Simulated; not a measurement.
# InAgTe2 (I-42d): the gap up the ladder of methods, part 2 of 2

Aim: the gap of InAgTe2 (I-42d) at several levels of theory on one structure, with the time that each takes.

Density functionals, hybrids and G0W0, plane waves, PAW. Known limits of the many-body steps: finite bands, screening cutoff and k mesh; no spin-orbit coupling in G0W0; band order with spin-orbit coupling not checked; d shells not analysed; large ε∞ on the G0W0 mesh.

So far. Step 6 (PBE0 on the 4×4×4 mesh): Over mesh and listed points the gap is 1.553 eV, direct, at k = Γ. PBE0 against HSE06: 1.553 − 0.976 = +0.577 eV, with the same mesh, files and cutoff, and both edges at the same k points. Step 7 (G0W0@PBE, 4×4×4 mesh, 993 empty bands, screening to 140 …): Over 8 of 13 irreducible mesh points the G0W0 gap is 0.563 eV, direct, at k = Γ. The PBE gap of this run on the mesh is 0.167 eV.

In doubt: masses and optical values from hybrid runs of this build are listed as unsure (steps 8, 9), which bears on the screening that GW takes from such a start; one-shot GW on d or f shells is unsure (steps 7, 8, 9), so the values of those runs are not to be relied on; the program warns that the response may not be converged on this k-mesh (in some of the runs), which bears on dielectric and field responses.

## 8. G0W0@HSE06, 4×4×4 mesh, 461 empty bands, screening to 84 eV

This step: G0W0 on HSE06, plane waves, PAW.

Input file input.yaml:

```yaml
crystal:
  lattice:
    - [-3.2336, 3.2336, 6.31655]
    - [3.2336, -3.2336, 6.31655]
    - [3.2336, 3.2336, -6.31655]
  atoms:
    - { symbol: In, position: [0.5, 0.5, 0.0] }
    - { symbol: In, position: [0.25, 0.75, 0.5] }
    - { symbol: Ag, position: [0.0, 0.0, 0.0] }
    - { symbol: Ag, position: [0.75, 0.25, 0.5] }
    - { symbol: Te, position: [0.375, 0.3681084196, 0.4931084196] }
    - { symbol: Te, position: [0.6318915804, 0.125, 1.0068915804] }
    - { symbol: Te, position: [0.875, 0.8818915804, 0.5068915804] }
    - { symbol: Te, position: [0.1181084196, 0.625, -0.0068915804] }
kpoints:
  mp_grid: { grid: [4, 4, 4] }
hamiltonian:
  xc: hse06
scf:
  occupations: { method: fixed }
gw:
  n_empty_bands: 461
  ecut_chi: 84
  qp_bands: [v2, c2]
  qp_kpoints: band_edges
  screening: { model: contour_deformation }
```

Started as:

```sh
$ dft run input.yaml --threads 24 --pin off --max-ram 82944MiB --backend cuda --events-out ev --progress --plain --runs-dir out --devices 1 --max-vram 78GiB
```

Numbers of over 12 decimals in the logs are rounded to 6 here.

Output:

```text
GPUs: using 1 of 1 available (devices: 1).
[...]
Crystal: 8 atoms, lattice volume = 264.188 Å³
Basis set: ecut = 420 eV, 5149 PW (Γ)
Bands: 77, of which v1, the nominal top of the filled ones, is band 64 counted from 1 (63 counted from 0)
Symmetry: 8 space group operations
[...]
k-points: 13 of 64 (time reversal used)
[...]
1    64      7.0006   -19.0393     1.5883   -17.4406  0.7745     6.9903     6.9903  root
     1    65      9.4649   -10.6187    -3.2659   -14.0671  0.7839     9.6483     9.6474  root
     1    66      9.9192    -9.3104    -3.4189   -12.8566  0.7846    10.0470    10.0466  root
[...]
12    63      6.1439   -18.3925     1.9606   -16.3786  0.7633     6.0906     6.0907  root
    12    64      6.1439   -18.3925     1.9606   -16.3786  0.7633     6.0906     6.0907  root
    12    65      9.5362   -10.0137    -3.2268   -13.3905  0.7857     9.6867     9.6862  root
    12    66      9.5362   -10.0137    -3.2268   -13.3905  0.7857     9.6867     9.6862  root
```

Run time: 59 s. Hardware: 1 × NVIDIA GB200 (shared by 2 runs) with 24 threads of Arm Neoverse V2, shared host; peak memory 3.4 GiB.

Numbers from this step:

```
bands summed                                    : 525
RPA ε∞ on this mesh (eigenvalues)               : 8.556, 8.556, 8.972
plane waves in the screening matrix             : 445
G0W0 gap over the corrected points              : 1.096 eV
k of the valence top                            : 0, 0, 0
k of the conduction bottom                      : 0, 0, 0
starting gap on the mesh                        : 0.9761 eV
Z at the valence top                            : 0.7763
Z at the conduction bottom                      : 0.7969
least direct G0W0 gap over the corrected points : 1.096 eV
```

Over 7 of 13 irreducible mesh points the G0W0 gap is 1.096 eV, direct, at k = Γ. The HSE06 gap of this run on the mesh is 0.976 eV. The two states that bound the G0W0 gap lie that far apart at the start, so the correction of the gap is 1.096 − 0.976 = +0.120 eV. G0W0@HSE06 against G0W0@PBE with 525 bands (a further run, in the table below): 1.096 − 0.596 = +0.500 eV, with the same mesh, files and cutoffs, and both edges at the same k points.

## 9. G0W0@PBE0, 4×4×4 mesh, 461 empty bands, screening to 84 eV

This step: G0W0 on PBE0, plane waves, PAW.

input.yaml: that of step 8 with these lines changed.

```diff
@@ -17,3 +17,3 @@
 hamiltonian:
-  xc: hse06
+  xc: pbe0
 scf:
```

Output:

```text
GPUs: using 1 of 1 available (devices: 1).
[...]
Crystal: 8 atoms, lattice volume = 264.188 Å³
Basis set: ecut = 420 eV, 5149 PW (Γ)
Bands: 77, of which v1, the nominal top of the filled ones, is band 64 counted from 1 (63 counted from 0)
Symmetry: 8 space group operations
[...]
k-points: 13 of 64 (time reversal used)
[...]
1    64      6.6741   -19.0313     1.5036   -17.7411  0.7968     6.8869     6.8875  root
     1    65      9.7791   -10.5381    -3.2012   -13.7046  0.8064     9.7444     9.7444  root
     1    66     10.2524    -9.2277    -3.3168   -12.4421  0.8072    10.1501    10.1500  root
[...]
12    63      5.7847   -18.3816     1.8498   -16.7144  0.7874     5.9668     5.9674  root
    12    64      5.7847   -18.3816     1.8498   -16.7144  0.7874     5.9668     5.9674  root
    12    65      9.8649    -9.9309    -3.1387   -12.9887  0.8078     9.7840     9.7839  root
    12    66      9.8649    -9.9309    -3.1387   -12.9887  0.8078     9.7840     9.7839  root
```

Wall time 56 s (1 × NVIDIA GB200 (shared by 2 runs) with 24 threads); peak memory 3.4 GiB.

This step gave:

```
bands summed                                    : 525
RPA ε∞ on this mesh (eigenvalues)               : 6.814, 6.814, 6.885
plane waves in the screening matrix             : 445
G0W0 gap over the corrected points              : 1.281 eV
k of the valence top                            : 0, 0, 0
k of the conduction bottom                      : 0, 0, 0
starting gap on the mesh                        : 1.553 eV
Z at the valence top                            : 0.7986
Z at the conduction bottom                      : 0.8179
least direct G0W0 gap over the corrected points : 1.281 eV
```

Over 7 of 13 irreducible mesh points the G0W0 gap is 1.281 eV, direct, at k = Γ. The PBE0 gap of this run on the mesh is 1.553 eV. The two states that bound the G0W0 gap lie that far apart at the start, so the correction of the gap is 1.281 − 1.553 = −0.272 eV. G0W0@PBE0 against G0W0@HSE06 with 525 bands: 1.281 − 1.096 = +0.185 eV, with the same mesh, files and cutoffs, and both edges at the same k points. The program's warnings for this run: coarse exchange mesh.

## 10. Gap and time by level

Each gap is the least one over the points named; times are wall times on shared hosts, not benchmarks. A G0W0 time includes the run's own self-consistent start. Runs with listed points see these and the mesh alone, so an edge that moves elsewhere is missed. Rows marked * are further runs, not shown as steps, whose inputs differ from the G0W0 step on the same start in the columns given; solver thresholds can differ too. Rows marked ? have an edge level that the program doubts.

```csv
level,mesh,"files, cutoff","bands summed, screening",points,gap (eV),valence top,conduction bottom,least direct gap (eV),time
LDA,6×6×6,"soft_2 PAW, 420 eV",-,mesh and listed points,0.041,Γ,Γ,0.041,1.7 s
PBE,6×6×6,"soft_2 PAW, 420 eV",-,mesh and path,0.168,Γ,Γ,0.168,1.8 s
PBE+SOC,6×6×6,"soft_2 PAW, 420 eV",-,mesh and listed points,0.018,Γ,Γ,0.018,3.3 s
HSE06,4×4×4,"soft_2 PAW, 420 eV",-,mesh and listed points,0.976,Γ,Γ,0.976,14 s
PBE0,4×4×4,"soft_2 PAW, 420 eV",-,mesh and listed points,1.553,Γ,Γ,1.553,13 s
G0W0@PBE*?,4×4×4,"soft_2 PAW, 420 eV","227, 42 eV",8 of 13 irreducible mesh points,0.609,Γ,Γ,0.609,8.9 s
G0W0@PBE*,4×4×4,"soft_2 PAW, 420 eV","525, 84 eV",8 of 13 irreducible mesh points,0.596,Γ,Γ,0.596,23 s
G0W0@PBE,4×4×4,"soft_2 PAW, 420 eV","1057, 140 eV",8 of 13 irreducible mesh points,0.563,Γ,Γ,0.563,86 s
G0W0@PBE*,2×2×2,"soft_2 PAW, 420 eV","525, 84 eV",all 4 irreducible mesh points,0.551,Γ,Γ,0.551,3.6 s
G0W0@HSE06,4×4×4,"soft_2 PAW, 420 eV","525, 84 eV",7 of 13 irreducible mesh points,1.096,Γ,Γ,1.096,59 s
G0W0@PBE0,4×4×4,"soft_2 PAW, 420 eV","525, 84 eV",7 of 13 irreducible mesh points,1.281,Γ,Γ,1.281,56 s
```

## 11. Outcome

| Quantity | Value |
| --- | --- |
| LDA, over mesh and listed points | 0.041 eV |
| PBE, over mesh and path | 0.168 eV |
| PBE+SOC, over mesh and listed points | 0.018 eV |
| HSE06, over mesh and listed points | 0.976 eV |
| PBE0, over mesh and listed points | 1.553 eV |
| G0W0@PBE (1057 bands, 4×4×4), over 8 of 13 irreducible mesh points | 0.563 eV |
| G0W0@HSE06, over 7 of 13 irreducible mesh points | 1.096 eV |
| G0W0@PBE0, over 7 of 13 irreducible mesh points | 1.281 eV |
| known limits | finite bands, screening cutoff and k mesh; no spin-orbit coupling in G0W0; band order with spin-orbit coupling not checked; d shells not analysed; large ε∞ on the G0W0 mesh |

The rows run from 0.018 eV (PBE+SOC) to 1.553 eV (PBE0). They differ in mesh, bands and screening cutoff of G0W0 and the points over which the gap was sought as well as in level, so only pairs that share these are like for like. PBE+SOC against PBE: 0.018 − 0.168 = −0.150 eV, with the same mesh, set of files (read in its fully relativistic form for the spin-orbit run) and cutoff, and both edges at the same k points. The spin-orbit run sees mesh and listed points alone, so its gap is an upper bound: the coupling can move an edge off these points, the more so as this crystal has no centre of inversion, and the change over the zone, its sign included where it is small, is not known. The order of the bands was not checked, so with a gap cut this far they may have crossed. PBE0 against HSE06: 1.553 − 0.976 = +0.577 eV, with the same mesh, files and cutoff, and both edges at the same k points. G0W0@HSE06 against G0W0@PBE with 525 bands: 1.096 − 0.596 = +0.500 eV, with the same mesh, files and cutoffs, and both edges at the same k points. G0W0@PBE0 against G0W0@HSE06 with 525 bands: 1.281 − 1.096 = +0.185 eV, with the same mesh, files and cutoffs, and both edges at the same k points. G0W0@PBE (1057 bands, 4×4×4) moves the gap of its own start on the mesh by 0.563 − 0.167 = +0.396 eV, between the same two levels. Both edges that PBE shows over mesh and path lie at k points where levels were corrected. Levels at other points were not corrected, so a lower G0W0 gap elsewhere in the zone is not ruled out. G0W0@HSE06 moves the gap of its own start on the mesh by 1.096 − 0.976 = +0.120 eV, between the same two levels. Both edges that HSE06 shows over mesh and listed points lie at k points where levels were corrected. Levels at other points were not corrected, so a lower G0W0 gap elsewhere in the zone is not ruled out. G0W0@PBE0 moves the gap of its own start on the mesh by 1.281 − 1.553 = −0.272 eV, between the same two levels. Both edges that PBE0 shows over mesh and listed points lie at k points where levels were corrected. Levels at other points were not corrected, so a lower G0W0 gap elsewhere in the zone is not ruled out. What spin-orbit coupling does to the G0W0 levels was not computed, so no sum with the G0W0 gap is formed. For G0W0@PBE: from 227 bands and 42 eV to 1057 bands and 140 eV the gap moves by 0.563 − 0.609 = −0.046 eV (rung by rung 0.609, 0.596, 0.563 eV); bands and screening cutoff rise together, so their parts are not told apart. An edge row is in doubt in the run with 227 bands, so no limit is drawn and it is not known. The other G0W0 rows are shown at one basis each (525 bands), so their distance from the limit is not known here. With the 2×2×2 mesh in place of the 4×4×4 mesh and all else as in the G0W0@PBE row with 525 bands, the gap differs by 0.551 − 0.596 = −0.045 eV, and that of the start by 0.155 − 0.167 = −0.012 eV. For G0W0@PBE0: the program's warnings for this run: coarse exchange mesh. The G0W0 runs are scalar-relativistic. With heavy atoms and a narrow start gap, spin-orbit coupling can change the order of the bands at the edges; the order was not checked, and the scalar-relativistic G0W0 gap may be a model value. One-shot GW is known to converge slowly in bands for compounds with shallow d shells. The cell holds Ag and In; the filling of the d shell and its place against the gap were not analysed here. The largest eigenvalue of the RPA ε∞ is large: 298 in G0W0@PBE (4×4×4, 1057 bands), 299 in G0W0@PBE (4×4×4, 227 bands), 298 in G0W0@PBE (4×4×4, 525 bands) and 2525 in G0W0@PBE (2×2×2, 525 bands). A perturbation-theory run of this series on PBE, not shown as a step (6×6×6 (response on 1200 points) mesh, soft_2 PAW), gives 11.9 and 12.2 (stated error 12.0), so a mesh with so large a value overstates the long-range screening, which bears on the G0W0 gap by an amount not known here. G0W0@PBE runs of this series with other atomic data on the same mesh, not shown as steps, give 0.598 eV (hard PAW, 710 eV, 533 bands, screening to 84 eV; the table's row with the same empty bands and screening cutoff has 0.596 eV); where bands and cutoffs differ too, the part of the files is not isolated. Failed or unusable runs of this series, left out of the table: DDH-PBE0 (4×4×4 mesh, soft_2 PAW files) was refused by the program for memory.

[Paths, hosts, dates, memory and timing lines, banners, echoed tables and standing remarks are left out of the program output.]

[Logs are printed without paths, hosts, clocks, repeated set-up lines and the standing remarks that a program may print on its own settings, such as how far it seeks lower states.]

[Runs of the session that timed out or met a known fault of the program may be left out.]

[Cells called generated may have been cut or substituted from an entry of the Crystallography Open Database or the Materials Project.]

[Hosts, paths, dates, database ids (printed as entryN), source tags and the programs' standing remarks are cut or masked in the printed files.]

[Where an RPA ε∞ is given, it is that of the G0W0 mesh and is not shown converged in it. Names of k-points follow the symmetry that the program found, which can be lower than the space group named. Band edges on a path are those of the sampled points; other points can move an edge, and change direct to indirect where valleys lie close.]

[Hybrid gaps are those of their k-mesh and are not shown converged in it.]
